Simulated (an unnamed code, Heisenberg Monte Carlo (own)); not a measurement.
**YCrO4: checking a spin model with pencil and paper**

Task: from a short table of exchange couplings for YCrO4, derive the molecular field and what follows from it.

Method: PBE with U = 3.5 eV on Cr d; plane-wave spin-polarised DFT, collinear, default PAW files, exchange couplings from one run's states, in the unnamed code.

**Measured values to reproduce.**

For YCrO4, tetragonal zircon-type (bulk samples from earlier work), “Importance of tetrahedral coordination for high-valent transition metal oxides: YCrO4 as a model system” (2014, arxiv:1408.2396) quotes earlier work: ordering temperature (Curie temperature) 9 K [Literature value cited from earlier work on bulk samples].

## 1. Set-up

The structure is tetragonal, space group I4_1/amd (No. 141). The conventional cell has a = 7.112 Å, b = 7.112 Å, c = 6.251 Å, α = 90.00°, β = 90.00°, γ = 90.00°. Nearest to Y lie 8 O at 2.32 to 2.45 Å. Nearest to Cr lie 4 O at 1.67 Å. Nearest to O lie 1 Cr at 1.67 Å and 2 Y at 2.32 to 2.45 Å. Farther neighbours and most contacts between anions are not listed.

## 2. The couplings

The input, input.yaml:

```yaml
crystal:
  lattice:
    - [-3.556, 3.556, 3.1255]
    - [3.556, -3.556, 3.1255]
    - [3.556, 3.556, -3.1255]
  atoms:
    - { symbol: "Y", position: [0.0, 0.0, 0.0] }
    - { symbol: "Y", position: [0.75, 0.25, 0.5] }
    - { symbol: Cr, position: [0.5, 0.5, 0.0], spin: 0.8 }
    - { symbol: Cr, position: [0.25, 0.75, 0.5], spin: 0.8 }
    - { symbol: O, position: [0.514, 0.332, 0.182] }
    - { symbol: O, position: [0.082, 0.4, 0.318] }
    - { symbol: O, position: [0.15, 0.332, 0.818] }
    - { symbol: O, position: [0.082, 0.764, 0.682] }
    - { symbol: O, position: [0.236, 0.918, 0.318] }
    - { symbol: O, position: [0.668, 0.486, 0.818] }
    - { symbol: O, position: [0.6, 0.918, 0.682] }
    - { symbol: O, position: [0.668, 0.85, 0.182] }
magnetization:
  spin_polarized: true
kpoints:
  mp_grid: { grid: [6, 6, 6] }
  band_path:
    path:
      - [0.0, 0.0, 0.0]
      - [0.0, 0.0, 0.5]
      - [-0.5, 0.5, 0.5]
      - [0.0, 0.0, 0.0]
      - [0.443132566, 0.443132566, -0.443132566]
      - [-0.443132566, 0.556867434, 0.443132566]
      - [-0.5, 0.5, 0.5]
    npoints: 11
hamiltonian:
  xc: pbe
  hubbard:
    sites: [{ species: Cr, l: d, u_eff: 3.5, starting_ns: occupation_matrices }]
scf:
  occupations: { method: fermi_dirac, width: 0.1 }
  lower_state_search: "off"
output:
  write_bands: true
  eigenstates:
    nscf_kmesh: { grid: [6, 6, 6] }
    top_band: c98
    exchange_couplings: { magnetic: [{ species: Cr }] }
checkpoint:
  read: ground.run
```

Run with:

```console
> dft run input.yaml --threads 4 --pin off --max-ram 15360MiB --backend cpu --events-out ev --progress --plain --runs-dir out
```

Numbers of over 12 decimals in the logs are rounded to 6 here.

What it wrote:

```text
Warning: crystal.symmetry: narrowed to the stabiliser of the occupation matrices — unitary ops 16 → 8; lowered by the specified shells (site 2, l: d), (site 3, l: d); largest admitted image defect 7.8e-16, smallest excluded 3.2e-1 — at a splitting's scale: the group the occupation matrices' own texture admits
[...]
k-point 0 ↑: bands = [... 45 lower, 5.9546, 5.9546, 6.3619, 7.7899, 7.8013, 8.5095, 9.2330, 9.8566, ... 9 higher]
  k-point 1 ↑: bands = [... 45 lower, 5.8969, 5.9305, 6.2999, 7.8064, 7.9096, 8.5132, 9.2530, 9.9057, ... 9 higher]
  k-point 2 ↑: bands = [... 45 lower, 5.7638, 5.9414, 6.1367, 7.8502, 8.0155, 8.6679, 9.2276, 10.0716, ... 9 higher]
  k-point 29 ↓: bands = [... 45 lower, 5.5542, 5.7869, 5.8045, 10.0997, 10.0997, 10.9410, 10.9410, 11.0030, ... 9 higher]
Occupation matrices written to <dir>
[key lines of the parts left out:]
SCF converged after 15 iterations
Magnetization: 1.9999 μB (50.0000 up, 48.0000 down)
Free energy (F): -18996.405734 eV
Fermi energy:    8.474137 eV
```

Run time: 11 min. Hardware: 4 threads of Arm Neoverse V1, shared host; peak memory 2.3 GiB; 44 min of CPU time.

This run about the ferromagnetic state, at constrained moments, gave the couplings below. The convention is E = −Σ J_ij e_i·e_j over ordered pairs of unit vectors, so every pair counts twice and J > 0 favours parallel moments. The Cr atoms that carry the moments see the same couplings, so one of them stands for all; s is +1 for neighbours whose moment is parallel in this state and −1 for opposed ones.

```
distance (Å)  neighbours z   s  J (meV)
        3.88             4  +1     1.26
        5.88             4  +1    0.266
        5.92             4  +1    0.126
        5.92             4  +1    0.189
        6.25             2  +1    0.127
```

Shells beyond 6.25 Å are left out: from this cut on the running sum stays, over the next shells, within 2.5 % of the sum out to 11.7 Å, so closeness to the program's value is partly built in; the exercise shows the formula.

## 3. The molecular field

In mean field each spin sees h = 2 J₀ m along its own direction, with J₀ = Σ z s J (the 2 comes from counting each pair twice). For classical unit spins m = coth x − 1/x with x = h/k_BT, which is x/3 for small x, so order sets in at k_BT = 2 J₀/3.

| distance (Å) | z × s × J | term (meV) | running J₀ (meV) | 2 J₀/3k_B (K) |
| --- | --- | --- | --- | --- |
| 3.88 | 4 × (+1) × (1.26) | 5.04 | 5.04 | 39.0 |
| 5.88 | 4 × (+1) × (0.266) | 1.06 | 6.10 | 47.2 |
| 5.92 | 4 × (+1) × (0.126) | 0.504 | 6.61 | 51.1 |
| 5.92 | 4 × (+1) × (0.189) | 0.756 | 7.36 | 57.0 |
| 6.25 | 2 × (+1) × (0.127) | 0.254 | 7.62 | 58.9 |

With k_B = 0.08617 meV/K: T = 2 × 7.618 / (3 × 0.08617) = 58.9 K. The program, summing all shells, gives 60.4 K.

## 4. A check against total energies

The energy of a collinear order is −Σ z s J a spin, with the signs s of that order. Summed by program over every pair out to 11.7 Å, against the free energies of self-consistent runs at a smearing of 0.1 eV (meV a magnetic atom, above «ferro ++»; q in fractions of the reciprocal vectors of the smallest cell):

| typed order | from the couplings | self-consistent | largest moment (μB) |
| --- | --- | --- | --- |
| antiferro q=(0,1/2,0) +−+− | 6.06 | 5.48 | 0.77 |
| antiferro q=(1/2,1/2,1/2) +−+− | 8.59 | 8.54 | 0.76 |
| antiferro q=(0,1/2,0) +−−+ | 10.1 | 9.26 | 0.76 |
| antiferro +− | 12.2 | 11.6 | 0.76 |

## 5. Outcome

```yaml
j0_from_the_table: 7.62 meV
mean_field_temperature_by_hand: 58.9 K
mean_field_temperature_of_the_program: 60.4 K
```

The table gives J₀ = 7.62 meV and a mean-field temperature of 58.9 K, 2.4 % from the program's value. Summed by distance, the neighbours at 3.88 Å support the order most, with 5.04 meV. The couplings miss the energies of the other orders by up to 11 %; leaving out the last 1 Å of pairs moves the sums by up to 0.0241 meV. Fluctuations lower the estimate: 43.4 K by Tyablikov, 44.3 K by Monte Carlo (own code), smoothed heat-capacity peak and 49.0 K by its susceptibility peak, against 60.4 K in mean field. Possible causes of the miss against experiment: the U used is a customary value.

What this leaves open: The temperatures are classical; the common factor (S+1)/S = 3 would raise each of them and widen every miss. On simple test lattices, Monte Carlo cells of this size put the heat-capacity peak about 5 % under the transition. This exercise is set only for crystals whose listed pairs give the program's mean-field value within 4 %, so that agreement is no test of the method. Temperatures are for classical spins of fixed length. The cell is a database entry; whether it is the phase that this substance takes at low temperature was not checked, so the results belong to this structure alone. The program's own search for lower states was off in the run that this rests on.

Calculation against experiment:

```
                quantity  measured  mean field, by hand        Tyablikov  Monte Carlo (own code), smoothed heat-capacity peak  its susceptibility peak
ordering temperature (K)         9      58.9 (+554.9 %)  43.4 (+382.3 %)                                      44.3 (+392.4 %)          49.0 (+444.8 %)
```

Measured values from arxiv:1408.2396 (2014).

How well it matches: For the ordering temperature, of the levels listed nearest comes Tyablikov (+382.3 %, a clear miss) and farthest mean field, by hand (+554.9 %, a clear miss). No cell relaxation is part of this session.

[Logs and program files are shortened in this print: banners, set-up blocks, solver, clock and traceback lines can be left out without a mark of their own.]

[Logs are printed without paths, hosts, clocks, repeated set-up lines and the standing remarks that a program may print on its own settings, such as how far it seeks lower states.]

[Hosts, paths, dates, database ids (printed as entryN), source tags and the programs' standing remarks are cut or masked in the printed files.]

[Where a cell is said to come from a database of computed structures, the database is the Materials Project.]
